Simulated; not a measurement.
**The (211) face of fcc Ca (16-atom slab): surface electronic structure**

How far below the vacuum do the levels of the (211) face of fcc Ca (16-atom slab) lie, and where along the normal do they sit?

Main program and level: unnamed code; DFT, PBEsol, plane-wave PAW, default files, scalar-relativistic.

### Step 1. Starting point

Symmetry: Fm-3m, No. 225, cubic system. Conventional cell: a = 5.588 Å, b = 5.588 Å, c = 5.588 Å, α = 90.00°, β = 90.00°, γ = 90.00°. Ca has 12 Ca at 3.95 Å nearest.

Coordinates:

```cif
data_structure
_symmetry_space_group_name_H-M 'Fm-3m'
_symmetry_Int_Tables_number 225
_cell_length_a 5.5884
_cell_length_b 5.5884
_cell_length_c 5.5884
_cell_angle_alpha 90.000
_cell_angle_beta 90.000
_cell_angle_gamma 90.000
_cell_volume 174.53
loop_
_atom_site_label
_atom_site_type_symbol
_atom_site_symmetry_multiplicity
_atom_site_Wyckoff_symbol
_atom_site_fract_x
_atom_site_fract_y
_atom_site_fract_z
_atom_site_occupancy
Ca1 Ca 4 a 0.00000 0.00000 0.00000 1
```

### Step 2. The crystal that the slab is cut from

The crystal itself, as given and without relaxation, is the reference for what the surface changes.

input.yaml reads:

```yaml
crystal:
  lattice:
    - [0.0, 2.7942, 2.7942]
    - [2.7942, 0.0, 2.7942]
    - [2.7942, 2.7942, 0.0]
  atoms:
    - { symbol: Ca, position: [0.0, 0.0, 0.0] }
kpoints:
  mp_grid: { grid: [8, 8, 8] }
scf:
  occupations: { method: fermi_dirac, width: 0.05 }
  n_extra_bands: 4
hamiltonian:
  xc: pbesol
  pseudopotentials: { kind: paw }
output:
  forces: true
  stress: true
```

Started as:

```console
$ dft run input.yaml --threads 4 --pin off --max-ram 12288MiB --backend cpu --events-out ev --progress --plain --runs-dir out
```

Numbers of over 12 decimals in the logs are rounded to 6 here.

Output:

```text
scf.n_extra_bands = 4 over 5 filled bands (N_el = 10.0): the run solves 9 bands
Engine: dft, aarch64-unknown-linux-gnu
Pseudopotentials: kind: paw
Pseudopotential: Ca, paw, valence charge 10, recommended cutoff 420 eV (normal), Ca.paw
Functional definition: PBEsol
  exchange = pbesol_x
  correlation = pbesol_c
Crystal: 1 atoms, lattice volume = 43.632 Å³
Basis set: ecut = 420 eV, 869 PW (Γ), exchange–correlation on 54×54×54 points (8 copies of the dense FFT grid, shifted against one another)
Bands: 9, of which v1, the nominal top of the filled ones, is band 5 counted from 1 (4 counted from 0)
Symmetry: 48 space group operations
Space group: Fm-3m (ITA 225), of the structure as read, at distance tolerance 3.5e-5 Å
k-points: 29 of 512
Non-local potential: Ca, projectors of the file, l = 0: 3, l = 1: 2, l = 2: 2
PAW form: soft (Blöchl's): semilocal exchange-correlation on the pseudo side does not see the compensation charge
PAW frozen core: Ca, regenerated for the run's functional, and the local potential with it (the file was generated under x = pbe(κ = 0.804, μ = 0.219515), c = pbe(β = 0.066725))
PAW one-centre angular grid: Ca, 110 points (default); XC on 64 Gauss nodes
Initial density: superposition of atomic densities (neutral atoms: chi_scale 0, normalization atom), corrected by the library's trained network
Initial wavefunctions: pseudopotential atomic-orbital guess
Functional: x = pbesol(κ = 0.804, μ = 0.123457), c = pbesol(β = 0.046)
SCF iter   1: F=—  HF=-1793.726741 eV  |F-HF|=—  |Δ(HF+E_count)|=         —  Δρ=1.97e-3  dr2=1.54e-3  ethr=1.77e-3  ⟨swp⟩=5.7  Hψ=2113  notcnv=0
preconditioner: auto → none  [metal: Δε(μ)=0.102 eV  Ē_g=3.497 eV  σ=0.050 eV  W_gap=0.47  n_scr=8 (ndim 8)  ℏωp=8.0 eV  f_vac=0.000  D(μ)=1.52/eV (n_scr^D=14)  sad-step TF]
SCF iter   2: F=—  HF=-1793.726406 eV  |F-HF|=—  |Δ(HF+E_count)|=   3.35e-4  Δρ=8.88e-4  dr2=3.13e-4  ethr=1.54e-5  ⟨swp⟩=2.9  Hψ=684  notcnv=0
SCF iter   3: F=—  HF=-1793.726310 eV  |F-HF|=—  |Δ(HF+E_count)|=   9.59e-5  Δρ=1.40e-4  dr2=5.71e-6  ethr=3.13e-6  ⟨swp⟩=2.6  Hψ=414  notcnv=0
SCF iter   4: F=—  HF=-1793.726307 eV  |F-HF|=—  |Δ(HF+E_count)|=   3.08e-6  Δρ=2.94e-5  dr2=6.59e-7  ethr=5.71e-8  ⟨swp⟩=2.5  Hψ=411  notcnv=0
iter 5 did not close the SCF: its close was put off for the readings that it lacked (scf_convergence_deferred on its scf_iter line)
SCF iter   5: F=-1793.726307 eV  HF=-1793.726307 eV  |F-HF|=4.37e-8  |Δ(HF+E_count)|=   3.03e-7  Δρ=8.30e-6  dr2=6.11e-8  ethr=6.59e-9  ⟨swp⟩=2.6  Hψ=420  notcnv=0
SCF iter   6: F=-1793.726307 eV  HF=-1793.726307 eV  |F-HF|=3.18e-12  |Δ(HF+E_count)|=   2.68e-8  Δρ=2.44e-7  dr2=1.21e-11  ethr=6.11e-10  ⟨swp⟩=2.2  Hψ=891  notcnv=0
SCF 1 converged in 6 iterations: F = -1793.726307 eV  dr2 = 1.21e-11
  greatest PAW one-centre occupation: 0.996 electrons in one spin orbital (limit 2), on the Ca atom at site 0 (counted from 0), in its partial waves of l = 0
SCF converged after 6 iterations
Free energy (F): -1793.726307 eV
Harris-Foulkes:  -1793.726307 eV  (|F-HF|=3.18e-12)
Internal energy: -1793.714301 eV  (E = F + TS)
E sigma→0 (E₀):  -1793.720304 eV
Entropy (-TS):   -0.012006 eV (-12.006 meV/atom)
Fermi energy:    4.604427 eV
--- Per-component energies (eV) ---
  E_band       = -177.869665
  E_kinetic    = 274.805459
  E_local      = -859.110163  (includes V_loc(G=0)·N_el)
  E_nonlocal   = 64.622533
  E_hartree    = 287.218434
  E_xc         = -133.994221
  E_vxc        = -167.857747  (∫ρ·V_xc dr)
  E_paw        = -836.683802  (= ΣΔE_a)
  E_vpaw       = -64.766607  (= ΣTr[D̂ρ^β])
  E_aug_tail   = -0.000006  (compensation charges beyond the density's cutoff)
  E_ewald      = -590.691329
  E_core_change = 0.118794  (= ΣΔE_core)
  E_smearing   = -0.012006  (= −TS)
  E_closure    = -0.000000  (closes the sum)
  Σ components = -1793.726307   (vs F -1793.726307, Δ=0.00e0)
--- Forces (eV/Å), atoms counted from 1 ---
  atom   1  Ca     0.00000000     0.00000000    -0.00000000
  max |Σ_I F_I| component: 4.93e-32 eV/Å
--- Stress (GPa, compression-positive) ---
       -1.168534      -0.000000      -0.000000
       -0.000000      -1.168534       0.000000
       -0.000000      -0.000000      -1.168534
  P = ⅓ Tr σ = -1.1685 GPa (-11.685 kbar)
```

The job ended after 1.7 s (4 threads of Arm Neoverse V1, shared host; peak memory 0.27 GiB; 1.6 s of CPU time).

This step gave:

```yaml
free_energy: -1793.7263 eV
energy_at_zero_smearing: -1793.7203 eV
smearing_term_ts: 0.01201 eV
fermi_energy: 4.604 eV
symmetry_operations: 48
pressure: -1.169 GPa
```

The run ends at a pressure of -1.17 GPa.

### Step 3. Relaxing the atoms

System of this step: Ca. The cell holds 16 atoms: 16 Ca. Cell: a = 3.952 Å, b = 12.496 Å, c = 33.111 Å, α = 90.0°, β = 90.0°, γ = 129.2°. It derives from Ca. How the cell was made: stoichiometric; both faces alike. Regions: L1, 1 atom (1 Ca); L2, 1 atom (1 Ca); L3, 1 atom (1 Ca); mid, 4 atoms (4 Ca); rest, 9 atoms (9 Ca). Vacuum lies along c.

Levels and vacuum steps follow bond lengths, so the atoms are relaxed first. 6 atoms are held to stand for the bulk.

input.yaml reads:

```yaml
crystal:
  lattice:
    - [3.951595536, 0.0, 0.0]
    - [-7.903191072, 9.679392733, 0.0]
    - [0.0, 0.0, 33.1109105982]
  atoms:
    - { symbol: Ca, position: [0.041666667, 0.020833333, 0.758387799] }
    - { symbol: Ca, position: [0.875, 0.6875, 0.723936092] }
    - { symbol: Ca, position: [0.708333333, 0.354166667, 0.689484386] }
    - { symbol: Ca, position: [0.541666667, 0.020833333, 0.655032679] }
    - { symbol: Ca, position: [0.375, 0.6875, 0.620580973] }
    - { symbol: Ca, position: [0.208333333, 0.354166667, 0.586129266] }
    - { symbol: Ca, position: [0.041666667, 0.020833333, 0.55167756] }
    - { symbol: Ca, position: [0.875, 0.6875, 0.517225853] }
    - { symbol: Ca, position: [0.708333333, 0.354166667, 0.482774147] }
    - { symbol: Ca, position: [0.541666667, 0.020833333, 0.44832244] }
    - { symbol: Ca, position: [0.375, 0.6875, 0.413870734] }
    - { symbol: Ca, position: [0.208333333, 0.354166667, 0.379419027] }
    - { symbol: Ca, position: [0.041666667, 0.020833333, 0.344967321] }
    - { symbol: Ca, position: [0.875, 0.6875, 0.310515614] }
    - { symbol: Ca, position: [0.708333333, 0.354166667, 0.276063908] }
    - { symbol: Ca, position: [0.541666667, 0.020833333, 0.241612201] }
kpoints:
  mp_grid: { grid: [10, 10, 1] }
scf:
  occupations: { method: fermi_dirac, width: 0.05 }
  n_extra_bands: 13
hamiltonian:
  xc: pbesol
  pseudopotentials: { kind: paw }
output:
  forces: true
  write_potential: true
  volumetric_format: []
relax:
  f_tol: 0.03
  max_steps: 45
  constraints: [{ sites: [5, 6, 7, 8, 9, 10] }]
```

Output:

```text
[...]
Crystal: 16 atoms, lattice volume = 1266.461 Å³
Basis set: ecut = 420 eV, 24755 PW (Γ), exchange–correlation on 54×180×450 points (8 copies of the dense FFT grid, shifted against one another)
Bands: 93, of which v1, the nominal top of the filled ones, is band 80 counted from 1 (79 counted from 0)
Symmetry: 4 space group operations
[...]
k-points: 36 of 100
[...]
SCF iter   1: F=—  HF=-28697.057862 eV  |F-HF|=—  |Δ(HF+E_count)|=         —  Δρ=3.01e-3  dr2=6.97e0  ethr=1.77e-3  ⟨swp⟩=16.4  Hψ=19402  notcnv=0
[...]
SCF iter   6: F=-28696.905833 eV  HF=-28696.905833 eV  |F-HF|=4.21e-8  |Δ(HF+E_count)|=   1.30e-5  Δρ=1.25e-5  dr2=5.60e-6  ethr=1.41e-8  ⟨swp⟩=16.2  Hψ=35239  notcnv=0
SCF 1 converged in 6 iterations: F = -28696.905833 eV  dr2 = 5.60e-6
  Residual-converged pass: ⟨swp⟩=1.1  Hψ=3504  notcnv=0  max |occ|·‖R‖ = 7.1e-9 eV (tolerance 1.0e-8 eV)  dr2=5.60e-6  dr2_onsite=8.67e-8  max |Δocc| = 1.3e-10
[...]
relax step   1: F+E_penalty+E_count = -28696.90583323 eV  Δ(F+E_penalty+E_count) = +0.000e0 eV  max|allowed force component| = 2.634e-1 eV/Å  Δτ_max = 0.0000 Å  (6 SCF iters, dr2 threshold 2.25e-5 eV, accepted)
[...]
iter 1 solved again at ethr=3.90e-4 eV; its pass at ethr=3.10e-3 eV (dr2=6.25e-1 eV) is discarded
[...]
SCF iter   6: F=-28697.001611 eV  HF=-28697.001610 eV  |F-HF|=1.32e-7  |Δ(HF+E_count)|=   9.61e-7  Δρ=8.18e-6  dr2=2.59e-6  ethr=2.71e-9  ⟨swp⟩=15.1  Hψ=33397  notcnv=0
SCF 2 converged in 6 iterations: F = -28697.001611 eV  dr2 = 2.59e-6
relax step   2: F+E_penalty+E_count = -28697.00161052 eV  Δ(F+E_penalty+E_count) = -9.578e-2 eV  max|allowed force component| = 1.684e-1 eV/Å  Δτ_max = 0.1763 Å  (6 SCF iters, dr2 threshold 4.34e-6 eV, accepted)
SCF iter   1: F=—  HF=-28697.059708 eV  |F-HF|=—  |Δ(HF+E_count)|=         —  Δρ=1.49e-3  dr2=3.92e-1  ethr=2.57e-3  ⟨swp⟩=5.8  Hψ=7924  notcnv=0
[...]
SCF iter   7: F=-28697.043671 eV  HF=-28697.043671 eV  |F-HF|=8.19e-8  |Δ(HF+E_count)|=   2.49e-7  Δρ=3.51e-6  dr2=4.43e-7  ethr=1.11e-9  ⟨swp⟩=15.0  Hψ=30959  notcnv=0
SCF 3 converged in 7 iterations: F = -28697.043671 eV  dr2 = 4.43e-7
[...]
relax step   3: F+E_penalty+E_count = -28697.04367101 eV  Δ(F+E_penalty+E_count) = -4.206e-2 eV  max|allowed force component| = 6.130e-2 eV/Å  Δτ_max = 0.1499 Å  (7 SCF iters, dr2 threshold 1.77e-6 eV, accepted)
SCF iter   1: F=—  HF=-28697.056521 eV  |F-HF|=—  |Δ(HF+E_count)|=         —  Δρ=1.10e-3  dr2=3.33e-1  ethr=1.16e-3  ⟨swp⟩=4.8  Hψ=7258  notcnv=0
[...]
SCF iter   9: F=-28697.051175 eV  HF=-28697.051175 eV  |F-HF|=5.31e-10  |Δ(HF+E_count)|=  4.69e-10  Δρ=4.49e-7  dr2=7.92e-9  ethr=6.25e-11  ⟨swp⟩=9.9  Hψ=22154  notcnv=0
SCF 4 converged in 9 iterations: F = -28697.051175 eV  dr2 = 7.92e-9
relax step   4: F+E_penalty+E_count = -28697.05117543 eV  Δ(F+E_penalty+E_count) = -7.504e-3 eV  max|allowed force component| = 1.925e-2 eV/Å  Δτ_max = 0.1009 Å  (9 SCF iters, accepted)
NSCF: frozen V_eff on 36 k-points
the band table was solved once a step of the walk had ended and its energy, with any forces and stress, was formed, with the checks that follow a solve (16674 applications of the Hamiltonian). They found nothing against the state; the energy, forces and stress were not computed again (output.eigenvalues in the input reference)
WARN: The output density's exchange-correlation potential varies sharply where the density is thin. Do not read a vacuum level from v_tot or v_xc, or from such a field of the output density. On a cell that repeats whose density bears no net charge and no dipole along the vacuum's axis use v_es (v_loc + v_h of the components); under efield.dipole_correction with no amplitude use v_es + v_field, which holds any externa [...]
SCF converged after 9 iterations
Free energy (F): -28697.051175 eV
[...]
Internal energy: -28696.870786 eV  (E = F + TS)
E sigma→0 (E₀):  -28696.960981 eV
Entropy (-TS):   -0.180390 eV (-11.274 meV/atom)
Fermi energy:    1.392586 eV
[...]
--- Forces (eV/Å), atoms counted from 1 ---
  atom   1  Ca     0.00000000    -0.00448091     0.01196274
  atom   2  Ca     0.00000000    -0.00226081     0.01357772
  atom   3  Ca    -0.00000000    -0.01403830    -0.00273429
  atom   4  Ca    -0.00000000     0.01925118    -0.01144571
  atom   5  Ca     0.00000000    -0.01122540    -0.01514154
  atom   6  Ca    -0.00000000     0.00646048    -0.14199166
  atom   7  Ca    -0.00000000     0.01667324    -0.11063056
  atom   8  Ca     0.00000000    -0.01237816    -0.06123058
  atom   9  Ca    -0.00000000     0.01237816     0.06123058
  atom  10  Ca     0.00000000    -0.01667324     0.11063056
  atom  11  Ca     0.00000000    -0.00646048     0.14199166
  atom  12  Ca    -0.00000000     0.01122540     0.01514154
  atom  13  Ca     0.00000000    -0.01925118     0.01144571
  atom  14  Ca     0.00000000     0.01403830     0.00273429
  atom  15  Ca    -0.00000000     0.00226081    -0.01357772
  atom  16  Ca    -0.00000000     0.00448091    -0.01196274
  max |Σ_I F_I| component: 1.73e-17 eV/Å
--- Band table (eV; the first three rows and the last of 36) ---
  k-point 0: bands = [... 76 lower, 0.3951, 0.5086, 0.7337, 0.8323, 1.4234, 1.4874, 1.7776, 1.7907, ... 9 higher]
  k-point 1: bands = [... 76 lower, 0.3687, 0.5898, 0.7071, 0.9149, 1.4174, 1.4943, 1.7485, 1.8151, ... 9 higher]
  k-point 2: bands = [... 76 lower, 0.4190, 0.5434, 0.8832, 1.0199, 1.4026, 1.5138, 1.7140, 1.7260, ... 9 higher]
  k-point 35: bands = [... 76 lower, 1.2160, 1.2160, 1.3261, 1.3261, 1.5386, 1.5386, 1.6559, 1.6559, ... 9 higher]
--- Relaxed structure (4 steps of the walk, 4 accepted, 0 SCFs on fresh bases) ---
  F+E_penalty+E_count = -28697.05117543 eV   max|allowed force component| = 1.925e-2 eV/Å
  atoms:
    - { symbol: Ca, position: [0.032071, 0.016036, 0.745578] }
    - { symbol: Ca, position: [0.877728, 0.688864, 0.714812] }
    - { symbol: Ca, position: [0.700868, 0.350434, 0.684380] }
    - { symbol: Ca, position: [0.535269, 0.017634, 0.650543] }
    - { symbol: Ca, position: [0.370722, 0.685361, 0.617790] }
    - { symbol: Ca, position: [0.208333, 0.354167, 0.586129] }
    - { symbol: Ca, position: [0.041667, 0.020833, 0.551678] }
    - { symbol: Ca, position: [0.875000, 0.687500, 0.517226] }
    - { symbol: Ca, position: [0.708333, 0.354167, 0.482774] }
    - { symbol: Ca, position: [0.541667, 0.020833, 0.448322] }
    - { symbol: Ca, position: [0.375000, 0.687500, 0.413870734] }
    - { symbol: Ca, position: [0.212611, 0.356306, 0.382210] }
    - { symbol: Ca, position: [0.048065, 0.024032, 0.349457] }
    - { symbol: Ca, position: [0.882465, 0.691233, 0.315620] }
    - { symbol: Ca, position: [0.705605, 0.352803, 0.285188] }
    - { symbol: Ca, position: [0.551262, 0.025631, 0.254422] }
```

Wall time 6.1 min (4 threads); peak memory 4.3 GiB; 24 min of CPU time.

The steps of the relaxation:

```
step  energy less that of the first step (eV)  largest force component (eV/Å)
   1                                   0.0000                          0.2634
   2                                  -0.0958                          0.1684
   3                                  -0.1378                          0.0613
   4                                  -0.1453                          0.0193
```

The run keeps the 4 symmetry operations that it works with, so distortions that break them were not tested.

The atoms that moved most (Å):

```
atom     dx      dy      dz  length
Ca16  0.000   0.046   0.424   0.427
 Ca1  0.000  -0.046  -0.424   0.427
Ca15  0.000  -0.013   0.302   0.302
 Ca2  0.000   0.013  -0.302   0.302
 Ca3  0.000  -0.036  -0.169   0.173
Ca14  0.000   0.036   0.169   0.173
Ca13  0.000   0.031   0.149   0.152
 Ca4  0.000  -0.031  -0.149   0.152
```

Numbers from this step:

| Property | Result |
| --- | --- |
| free energy | -28697.0512 eV |
| energy at zero smearing | -28696.9610 eV |
| smearing term TS | 0.1804 eV |
| Fermi energy | 1.393 eV |
| symmetry operations | 4 |
| work function, upper face | 2.780 eV |
| work function, lower face | 2.780 eV |

The relaxation ends 9.1 meV an atom lower, with a largest force component of 0.019 eV/Å on the free atoms.

(Part 1 of 3 ends here.)

[Logs are printed without paths, hosts, clocks, repeated set-up lines and the standing remarks that a program may print on its own settings, such as how far it seeks lower states.]

[Hosts, paths, dates, database ids (printed as entryN), source tags and the programs' standing remarks are cut or masked in the printed files.]

[Maps of the electrostatic potential energy from the program leave out the sawtooth potential of an applied field or a dipole correction, so their vacuum need not be flat; work functions include it.]
